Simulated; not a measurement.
# Direct or indirect: SnSeS sheet (P3m1)

```
Sn Se S
1.0
     3.78489    0.00000    0.00000
    -1.89245    3.27781    0.00000
     0.00000    0.00000   29.35390
Sn Se S
1 1 1
Direct
  0.00000 0.00000 0.31909
  0.66667 0.33333 0.37411
  0.33333 0.66667 0.26942
```

Method: PBE, independent particles, without spin-orbit coupling, line width 0.15 eV (Gaussian). The band structure gives a fundamental gap of 0.97 eV. The spectrum of vertical transitions near the edge:

```json
{"E (eV)": "0.48", "absorbance (%), E ∥ xy": "0.00"}
{"E (eV)": "0.60", "absorbance (%), E ∥ xy": "0.00"}
{"E (eV)": "0.72", "absorbance (%), E ∥ xy": "0.00"}
{"E (eV)": "0.84", "absorbance (%), E ∥ xy": "0.00"}
{"E (eV)": "0.96", "absorbance (%), E ∥ xy": "0.00"}
{"E (eV)": "1.08", "absorbance (%), E ∥ xy": "0.00"}
{"E (eV)": "1.20", "absorbance (%), E ∥ xy": "0.03"}
{"E (eV)": "1.32", "absorbance (%), E ∥ xy": "0.21"}
{"E (eV)": "1.44", "absorbance (%), E ∥ xy": "0.54"}
{"E (eV)": "1.56", "absorbance (%), E ∥ xy": "0.88"}
{"E (eV)": "1.68", "absorbance (%), E ∥ xy": "1.37"}
{"E (eV)": "1.80", "absorbance (%), E ∥ xy": "1.83"}
{"E (eV)": "1.92", "absorbance (%), E ∥ xy": "2.00"}
{"E (eV)": "2.04", "absorbance (%), E ∥ xy": "2.05"}
{"E (eV)": "2.16", "absorbance (%), E ∥ xy": "2.09"}
{"E (eV)": "2.28", "absorbance (%), E ∥ xy": "2.15"}
{"E (eV)": "2.40", "absorbance (%), E ∥ xy": "2.35"}
{"E (eV)": "2.52", "absorbance (%), E ∥ xy": "3.25"}
{"E (eV)": "2.64", "absorbance (%), E ∥ xy": "4.41"}
```

Task: Is the gap direct or indirect, and about where do vertical transitions set in?

Result: Indirect, by the band path, whose least direct gap is 1.37 eV. The curves fit this: they stay near zero above 0.97 eV and rise only from about 1.4 eV, though a forbidden direct transition would look alike. Lines are broadened by 0.15 eV, which spreads the edge, and phonons, which would give weak absorption from the fundamental gap up, are left out.

Cells made by substitution are models, which may or may not match a known phase.

Wall times of the underlying runs (PBE, SnSeS, 3 atoms, cutoff 420 eV), all on 4 threads of Arm Neoverse V2, shared host:

| run | k-mesh | dense mesh | wall time |
| --- | --- | --- | --- |
| cell relaxation | 8×8×1 | – | 17 s |
| SCF and bands | 7×7×1 | – | 6.4 s |
| SCF and optical response | 7×7×1 | 18×18×1 | 82 s |

[Logs are printed without paths, hosts, clocks, repeated set-up lines and the standing remarks that a program may print on its own settings, such as how far it seeks lower states.]
